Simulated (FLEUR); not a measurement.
# CrCuO2: parallel and opposed starts, part 3 of 4

Aim: find out whether CrCuO2 carries moments, and which collinear order costs least.

FLEUR MaX-R8.1; PBE; all-electron FLAPW, Dirac cores, scalar-relativistic bands.

So far, largest spin moment in the muffin-tin sphere (μB): step 2 (order 1, typed as ferro ++) 2.84; step 3 (run 2 (antiferro q=(0,1/2,1/2) +-+-)) 2.75; step 4 (order 3, typed as antiferro q=(0,0,1/2) +-+-) 2.75.

## 5. Run 4 (antiferro q=(1/2,1/2,1/2) +-+-)

An opposed order shows whether neighbours prefer unlike signs.

The cell is doubled to 8 atoms to hold this order. The mesh is halved along the doubled vector, so that both cells sample the same points. The k list default-1 (kpts.xml, not shown) is a Γ-centred 4×8×8 mesh. The seed on Cu dies away in this run, so the pattern is judged on the other seeded atoms.

Input file inp.xml:

```
<?xml version="1.0" encoding="UTF-8" standalone="no"?>
<fleurInput fleurInputVersion="0.39">
   <comment>
      CrCuO2
   </comment>
   <calculationSetup>
      <cutoffs Kmax="4.4" Gmax="13.2" GmaxXC="13.2" numbands="0"/>
      <scfLoop itmax="90" minDistance="0.00002" maxIterBroyd="40" imix="Anderson" alpha="0.05" precondParam="0.7" spinf="2.0" sdNocoIR="T"/>
      <coreElectrons ctail="T" frcor="F" kcrel="0" coretail_lmax="0"/>
      <xcFunctional name="pbe" relativisticCorrections="F"/>
      <magnetism jspins="2"/>
      <soc l_soc="F" theta="0.0" phi="0.0" spav="F"/>
      <expertModes spex="0" secvar="F"/>
      <geometryOptimization l_f="F" forcealpha="1.0" forcemix="BFGS" epsdisp="0.00001" epsforce="0.00001"/>
      <ldaU l_linMix="F" mixParam="0.05" spinf="1.0"/>
   </calculationSetup>
   <cell>
      <bzIntegration valenceElectrons="74.0" mode="hist" fermiSmearingEnergy="0.00110248">
         <kPointListSelection listName="default-1"/>
         <xi:include xmlns:xi="http://www.w3.org/2001/XInclude" href="kpts.xml"> </xi:include>
      </bzIntegration>
      <xi:include xmlns:xi="http://www.w3.org/2001/XInclude" href="sym.xml"> </xi:include>
      <bulkLattice scale="1.0">
         <bravaisMatrix>
            <row-1>    5.6189116588856391     3.2440801587944144    21.5428778204400011</row-1>
            <row-2>    0.0000000000000000     3.2440801587944144    21.5428778204400011</row-2>
            <row-3>    2.8094558294428196    -1.6220400793972072    21.5428778204400011</row-3>
         </bravaisMatrix>
      </bulkLattice>
   </cell>
   <atomSpecies>
      <species name="Chromium (3.000" element="Cr" atomicNumber="24">
         <mtSphere radius="2.44" gridPoints="807" logIncrement="0.015"/>
         <atomicCutoffs lmax="10" lnonsphr="8"/>
         <electronConfig flipSpins="F">
            <coreConfig>(1s1/2) (2s1/2) (2p1/2) (2p3/2)</coreConfig>
            <valenceConfig>(3s1/2) (3p1/2) (3p3/2) (4s1/2) (3d3/2) (3d5/2)</valenceConfig>
            <stateOccupation state="(4s1/2)" spinUp="0.5" spinDown="0.5"/>
            <stateOccupation state="(3d3/2)" spinUp="1.0" spinDown="1.0"/>
            <stateOccupation state="(3d5/2)" spinUp="3.0" spinDown="0.0"/>
         </electronConfig>
         <energyParameters s="4" p="4" d="3" f="4"/>
         <lo type="SCLO" l="0" n="3" eDeriv="0"/>
         <lo type="SCLO" l="1" n="3" eDeriv="0"/>
      </species>
      <species name="Chromium (-3.000" element="Cr" atomicNumber="24">
         <mtSphere radius="2.44" gridPoints="807" logIncrement="0.015"/>
         <atomicCutoffs lmax="10" lnonsphr="8"/>
         <electronConfig flipSpins="F">
            <coreConfig>(1s1/2) (2s1/2) (2p1/2) (2p3/2)</coreConfig>
            <valenceConfig>(3s1/2) (3p1/2) (3p3/2) (4s1/2) (3d3/2) (3d5/2)</valenceConfig>
            <stateOccupation state="(4s1/2)" spinUp="0.5" spinDown="0.5"/>
            <stateOccupation state="(3d3/2)" spinUp="1.0" spinDown="1.0"/>
            <stateOccupation state="(3d5/2)" spinUp="0.0" spinDown="3.0"/>
         </electronConfig>
         <energyParameters s="4" p="4" d="3" f="4"/>
         <lo type="SCLO" l="0" n="3" eDeriv="0"/>
         <lo type="SCLO" l="1" n="3" eDeriv="0"/>
      </species>
      <species name="Copper (Cu1.001" element="Cu" atomicNumber="29">
         <mtSphere radius="2.17" gridPoints="717" logIncrement="0.017"/>
         <atomicCutoffs lmax="8" lnonsphr="6"/>
         <electronConfig flipSpins="F">
            <coreConfig>(1s1/2) (2s1/2) (2p1/2) (2p3/2) (3s1/2) (3p1/2) (3p3/2)</coreConfig>
            <valenceConfig>(4s1/2) (3d3/2) (3d5/2)</valenceConfig>
            <stateOccupation state="(4s1/2)" spinUp="1.0" spinDown="0.0"/>
         </electronConfig>
         <energyParameters s="4" p="4" d="3" f="4"/>
      </species>
      <species name="Copper (Cu-1.001" element="Cu" atomicNumber="29">
         <mtSphere radius="2.17" gridPoints="717" logIncrement="0.017"/>
         <atomicCutoffs lmax="8" lnonsphr="6"/>
         <electronConfig flipSpins="F">
            <coreConfig>(1s1/2) (2s1/2) (2p1/2) (2p3/2) (3s1/2) (3p1/2) (3p3/2)</coreConfig>
            <valenceConfig>(4s1/2) (3d3/2) (3d5/2)</valenceConfig>
            <stateOccupation state="(4s1/2)" spinUp="0.0" spinDown="1.0"/>
         </electronConfig>
         <energyParameters s="4" p="4" d="3" f="4"/>
      </species>
      <species name="Oxygen (O)" element="O" atomicNumber="8">
         <mtSphere radius="1.23" gridPoints="407" logIncrement="0.026"/>
         <atomicCutoffs lmax="6" lnonsphr="4"/>
         <electronConfig flipSpins="F">
            <coreConfig>(1s1/2)</coreConfig>
            <valenceConfig>(2s1/2) (2p1/2) (2p3/2)</valenceConfig>
            <stateOccupation state="(2p1/2)" spinUp="0.666667" spinDown="0.666667"/>
            <stateOccupation state="(2p3/2)" spinUp="1.333333" spinDown="1.333333"/>
         </electronConfig>
         <energyParameters s="2" p="2" d="3" f="4"/>
      </species>
   </atomSpecies>
   <atomGroups>
      <atomGroup species="Chromium (3.000">
         <relPos label="                   1">-1.000/4.000 1.000/2.000 1.000/2.000</relPos>
         <force calculate="T" relaxXYZ="TTT"/>
      </atomGroup>
      <atomGroup species="Chromium (-3.000">
         <relPos label="                   2">1.000/4.000 1.000/2.000 1.000/2.000</relPos>
         <force calculate="T" relaxXYZ="TTT"/>
      </atomGroup>
      <atomGroup species="Copper (Cu1.001">
         <relPos label="                   3">.0000000000 .0000000000 .0000000000</relPos>
         <force calculate="T" relaxXYZ="TTT"/>
      </atomGroup>
      <atomGroup species="Copper (Cu-1.001">
         <relPos label="                   4">1.000/2.000 .0000000000 .0000000000</relPos>
         <force calculate="T" relaxXYZ="TTT"/>
      </atomGroup>
      <atomGroup species="Oxygen (O)">
         <relPos label="                   5">-.0539600000 .1079200000 .1079200000</relPos>
         <force calculate="T" relaxXYZ="TTT"/>
      </atomGroup>
      <atomGroup species="Oxygen (O)">
         <relPos label="                   6">.4460400000 .1079200000 .1079200000</relPos>
         <force calculate="T" relaxXYZ="TTT"/>
      </atomGroup>
      <atomGroup species="Oxygen (O)">
         <relPos label="                   7">-.4460400000 -.1079200000 -.1079200000</relPos>
         <force calculate="T" relaxXYZ="TTT"/>
      </atomGroup>
      <atomGroup species="Oxygen (O)">
         <relPos label="                   8">.0539600000 -.1079200000 -.1079200000</relPos>
         <force calculate="T" relaxXYZ="TTT"/>
      </atomGroup>
   </atomGroups>
   <output dos="F" band="F" slice="F">
      <bandDOS minEnergy="-.5*Htr" maxEnergy="0.5*Htr" sigma="0.015" storeEVData="T"/>
      <plotting iplot="0" polar="F">
         <plot TwoD="T" vec1="  1.0  0.0  0.0" vec2="  0.0  1.0  0.0" vec3="  0.0  0.0  1.0" zero="  0.0  0.0  0.0" file="plot"/>
      </plotting>
      <moessbauerParams electricFieldGradient="F" isomerShift="F" coreHyperfine="F" valenceHyperfine="F"/>
   </output>
</fleurInput>
```

Input file crystal.txt:

```
CrCuO2
&input film=F cartesian=F /
2.97340000000  1.71669329040  11.40000000000
0.00000000000  1.71669329040  11.40000000000
1.48670000000  -0.85834664520  11.40000000000
1.8897261246
1.0 1.0 1.0

8
24 0.75000000000  0.50000000000  0.50000000000 : 3.000
24 0.25000000000  0.50000000000  0.50000000000 : -3.000
29 0.00000000000  0.00000000000  0.00000000000 : 1.001
29 0.50000000000  0.00000000000  0.00000000000 : -1.001
8 0.94604000000  0.10792000000  0.10792000000
8 0.44604000000  0.10792000000  0.10792000000
8 0.55396000000  0.89208000000  0.89208000000
8 0.05396000000  0.89208000000  0.89208000000

&kpt div1=4 div2=8 div3=8 gamma=T /
```

Started as:

```bash
$ OMP_NUM_THREADS=1 inpgen -f crystal.txt > inpgen.log  # inp.xml is then edited as shown
$ OMP_NUM_THREADS=1 mpirun -n 4 fleur_MPI > fleur.log
```

Output:

```text
[banner, memory and clock lines left out]
Welcome to FLEUR        (www.flapw.de)
      MaX-Release 8.1          (www.max-centre.eu)

 ========== k-point set info ==========
 Selected k-point list: default-1
 k-point list type: mesh
 0 x 0 x 0
 Number of k points: 80

 [... set-up left out ...]
 Iteration:     1   Distance:      43.16156035 me/bohr^3
 Iteration:     2   Distance:      35.81670508 me/bohr^3
 Iteration:     3   Distance:      18.74676821 me/bohr^3
 Iteration:     4   Distance:      13.93487558 me/bohr^3
 Iteration:     5   Distance:      17.11888799 me/bohr^3
[...]
<sumOfEigenvalues value="    -3265.7071984744">
               <coreElectrons value="-3245.5059252613"/>
               <valenceElectrons value="-20.2012732131"/>
            </sumOfEigenvalues>
         [... left out ...]
            <freeEnergy value="-5712.8662959660"/>
            <extrapolationTo0K value="-5712.8662959660"/>
         </totalEnergy>
         <densityConvergence units="me/bohr^3">
            <chargeDensity spin="1" distance="0.0000059014"/>
            <chargeDensity spin="2" distance="0.0000059017"/>
            <overallChargeDensity distance="0.0000108199"/>
            <spinDensity distance="0.0000047163"/>
         </densityConvergence>
      </iteration>
```

Elapsed: 42 min, on 4 MPI ranks of Arm Neoverse N1, shared host; peak memory 1.5 GiB; 2.8 h of CPU time.

Read from the output:

```
free energy                                                       : -155455.0114 eV
program's band gap on this mesh (in a metal only a level spacing) : 1.288 eV
magnetization                                                     : 0 μB
final state                                                       : antiferromagnetic
largest moment                                                    : 2.831 μB
```

It lies 2.16 meV a seeded atom under the first start, and its largest moment is 2.83 μB against 2.84 μB.

## 6. Run 5 (no spin polarisation)

Without spin polarisation no moment can form, so the difference from the other runs is what forming moments gains.

The k list default-1 (kpts.xml, not shown) is a Γ-centred 8×8×8 mesh.

Input file inp.xml:

```
<?xml version="1.0" encoding="UTF-8" standalone="no"?>
<fleurInput fleurInputVersion="0.39">
   <comment>
      CrCuO2
   </comment>
   <calculationSetup>
      <cutoffs Kmax="4.4" Gmax="13.2" GmaxXC="13.2" numbands="0"/>
      <scfLoop itmax="90" minDistance="0.00002" maxIterBroyd="40" imix="Anderson" alpha="0.05" precondParam="0.7" spinf="2.0" sdNocoIR="T"/>
      <coreElectrons ctail="T" frcor="F" kcrel="0" coretail_lmax="0"/>
      <xcFunctional name="pbe" relativisticCorrections="F"/>
      <magnetism jspins="1"/>
      <soc l_soc="F" theta="0.0" phi="0.0" spav="F"/>
      <expertModes spex="0" secvar="F"/>
      <geometryOptimization l_f="F" forcealpha="1.0" forcemix="BFGS" epsdisp="0.00001" epsforce="0.00001"/>
      <ldaU l_linMix="F" mixParam="0.05" spinf="1.0"/>
   </calculationSetup>
   <cell>
      <bzIntegration valenceElectrons="37.0" mode="hist" fermiSmearingEnergy="0.00110248">
         <kPointListSelection listName="default-1"/>
         <xi:include xmlns:xi="http://www.w3.org/2001/XInclude" href="kpts.xml"> </xi:include>
      </bzIntegration>
      <xi:include xmlns:xi="http://www.w3.org/2001/XInclude" href="sym.xml"> </xi:include>
      <bulkLattice scale="1.0">
         <bravaisMatrix>
            <row-1>    2.8094558294428196     1.6220400793972072    10.7714389102200006</row-1>
            <row-2>   -2.8094558294428196     1.6220400793972072    10.7714389102200006</row-2>
            <row-3>    0.0000000000000000    -3.2440801587944144    10.7714389102200006</row-3>
         </bravaisMatrix>
      </bulkLattice>
   </cell>
   <atomSpecies>
      <species name="Chromium (Cr)" element="Cr" atomicNumber="24">
         <mtSphere radius="2.44" gridPoints="807" logIncrement="0.015"/>
         <atomicCutoffs lmax="10" lnonsphr="8"/>
         <electronConfig flipSpins="F">
            <coreConfig>(1s1/2) (2s1/2) (2p1/2) (2p3/2)</coreConfig>
            <valenceConfig>(3s1/2) (3p1/2) (3p3/2) (4s1/2) (3d3/2) (3d5/2)</valenceConfig>
            <stateOccupation state="(4s1/2)" spinUp="0.500000" spinDown="0.500000"/>
            <stateOccupation state="(3d3/2)" spinUp="1.000000" spinDown="1.000000"/>
            <stateOccupation state="(3d5/2)" spinUp="1.500000" spinDown="1.500000"/>
         </electronConfig>
         <energyParameters s="4" p="4" d="3" f="4"/>
         <lo type="SCLO" l="0" n="3" eDeriv="0"/>
         <lo type="SCLO" l="1" n="3" eDeriv="0"/>
      </species>
      <species name="Copper (Cu)" element="Cu" atomicNumber="29">
         <mtSphere radius="2.17" gridPoints="717" logIncrement="0.017"/>
         <atomicCutoffs lmax="8" lnonsphr="6"/>
         <electronConfig flipSpins="F">
            <coreConfig>(1s1/2) (2s1/2) (2p1/2) (2p3/2) (3s1/2) (3p1/2) (3p3/2)</coreConfig>
            <valenceConfig>(4s1/2) (3d3/2) (3d5/2)</valenceConfig>
            <stateOccupation state="(4s1/2)" spinUp="0.500000" spinDown="0.500000"/>
         </electronConfig>
         <energyParameters s="4" p="4" d="3" f="4"/>
      </species>
      <species name="Oxygen (O)" element="O" atomicNumber="8">
         <mtSphere radius="1.23" gridPoints="407" logIncrement="0.026"/>
         <atomicCutoffs lmax="6" lnonsphr="4"/>
         <electronConfig flipSpins="F">
            <coreConfig>(1s1/2)</coreConfig>
            <valenceConfig>(2s1/2) (2p1/2) (2p3/2)</valenceConfig>
            <stateOccupation state="(2p1/2)" spinUp="0.666667" spinDown="0.666667"/>
            <stateOccupation state="(2p3/2)" spinUp="1.333333" spinDown="1.333333"/>
         </electronConfig>
         <energyParameters s="2" p="2" d="3" f="4"/>
      </species>
   </atomSpecies>
   <atomGroups>
      <atomGroup species="Chromium (Cr)">
         <relPos label="                   1">1.000/2.000 1.000/2.000 1.000/2.000</relPos>
         <force calculate="T" relaxXYZ="TTT"/>
      </atomGroup>
      <atomGroup species="Copper (Cu)">
         <relPos label="                   2">.0000000000 .0000000000 .0000000000</relPos>
         <force calculate="T" relaxXYZ="TTT"/>
      </atomGroup>
      <atomGroup species="Oxygen (O)">
         <relPos label="                   3">.1079200000 .1079200000 .1079200000</relPos>
         <relPos label="                   4">-.1079200000 -.1079200000 -.1079200000</relPos>
         <force calculate="T" relaxXYZ="TTT"/>
      </atomGroup>
   </atomGroups>
   <output dos="F" band="F" slice="F">
      <bandDOS minEnergy="-.5*Htr" maxEnergy="0.5*Htr" sigma="0.015" storeEVData="T"/>
      <plotting iplot="0" polar="F">
         <plot TwoD="T" vec1="  1.0  0.0  0.0" vec2="  0.0  1.0  0.0" vec3="  0.0  0.0  1.0" zero="  0.0  0.0  0.0" file="plot"/>
      </plotting>
      <moessbauerParams electricFieldGradient="F" isomerShift="F" coreHyperfine="F" valenceHyperfine="F"/>
   </output>
</fleurInput>
```

Input file crystal.txt:

```
CrCuO2
&input film=F cartesian=F /
1.48670000000  0.85834664520  5.70000000000
-1.48670000000  0.85834664520  5.70000000000
0.00000000000  -1.71669329040  5.70000000000
1.8897261246
1.0 1.0 1.0

4
24 0.50000000000  0.50000000000  0.50000000000
29 0.00000000000  0.00000000000  0.00000000000
8 0.10792000000  0.10792000000  0.10792000000
8 0.89208000000  0.89208000000  0.89208000000

&kpt div1=8 div2=8 div3=8 gamma=T /
```

Output:

```text
[banner, memory and clock lines left out]
Welcome to FLEUR        (www.flapw.de)
      MaX-Release 8.1          (www.max-centre.eu)

 ========== k-point set info ==========
 Selected k-point list: default-1
 k-point list type: mesh
 0 x 0 x 0
 Number of k points: 68

 [... set-up left out ...]
 Iteration:     1   Distance:      44.32144948 me/bohr^3
 Iteration:     2   Distance:      36.69892653 me/bohr^3
 Iteration:     3   Distance:      17.63388563 me/bohr^3
 Iteration:     4   Distance:      14.89087063 me/bohr^3
 Iteration:     5   Distance:       8.12628569 me/bohr^3
[...]
<FermiEnergy value="0.3052123044" units="Htr"/>
         [... left out ...]
         <totalEnergy value="    -2856.3836192724" units="Htr">
            <sumOfEigenvalues value="    -1633.3602348692">
               <coreElectrons value="-1623.0900258027"/>
               <valenceElectrons value="-10.2702090665"/>
            </sumOfEigenvalues>
         [... left out ...]
            <freeEnergy value="-2856.3842835772"/>
            <extrapolationTo0K value="-2856.3839514248"/>
         </totalEnergy>
         <densityConvergence units="me/bohr^3">
            <chargeDensity spin="1" distance="0.0000180767"/>
         </densityConvergence>
      </iteration>
```

It took 90 s on 4 MPI ranks; peak memory 0.27 GiB.

Read from the output:

| Item | Value |
| --- | --- |
| free energy | -77726.1760 eV |
| program's band gap on this mesh (in a metal only a level spacing) | 0.01606 eV |
| final state | non-magnetic (no spin polarisation) |

It lies 663 meV a seeded atom over the first start.

## 7. Ranking

Free energies are divided by the number of seeded atoms, so that cells of unlike size compare. The count holds Cu, whose seed died away. Wavevectors q in the names are fractions of the primitive cell's reciprocal vectors.

Orders:

```
                         start        final state  typed order kept  energy over the lowest (meV a seeded atom)  largest sphere moment (μB)  net moment (μB a primitive cell)  mesh matched  CPU time (s)
                      ferro ++      ferromagnetic               yes                                       17.24                       2.839                                 3           yes         587.1
  antiferro q=(0,1/2,1/2) +-+-  antiferromagnetic               yes                                           0                       2.746                                 0           yes          6848
    antiferro q=(0,0,1/2) +-+-  antiferromagnetic               yes                                      0.1333                       2.747                                 0           yes          6622
antiferro q=(1/2,1/2,1/2) +-+-  antiferromagnetic               yes                                       15.08                       2.831                                 0           yes          9970
          no spin polarisation       non-magnetic                 -                                       679.9                           0                                 0           yes         358.1
```

[end of part 3 of 4]

[Logs and program files are shortened in this print: banners, set-up blocks, solver, clock and traceback lines can be left out without a mark of their own.]

[Logs are printed without paths, hosts, clocks, repeated set-up lines and the standing remarks that a program may print on its own settings, such as how far it seeks lower states.]

[Hosts, paths, dates, database ids (printed as entryN), source tags and the programs' standing remarks are cut or masked in the printed files.]

[Where a cell is said to come from a database of computed structures, the database is the Materials Project.]
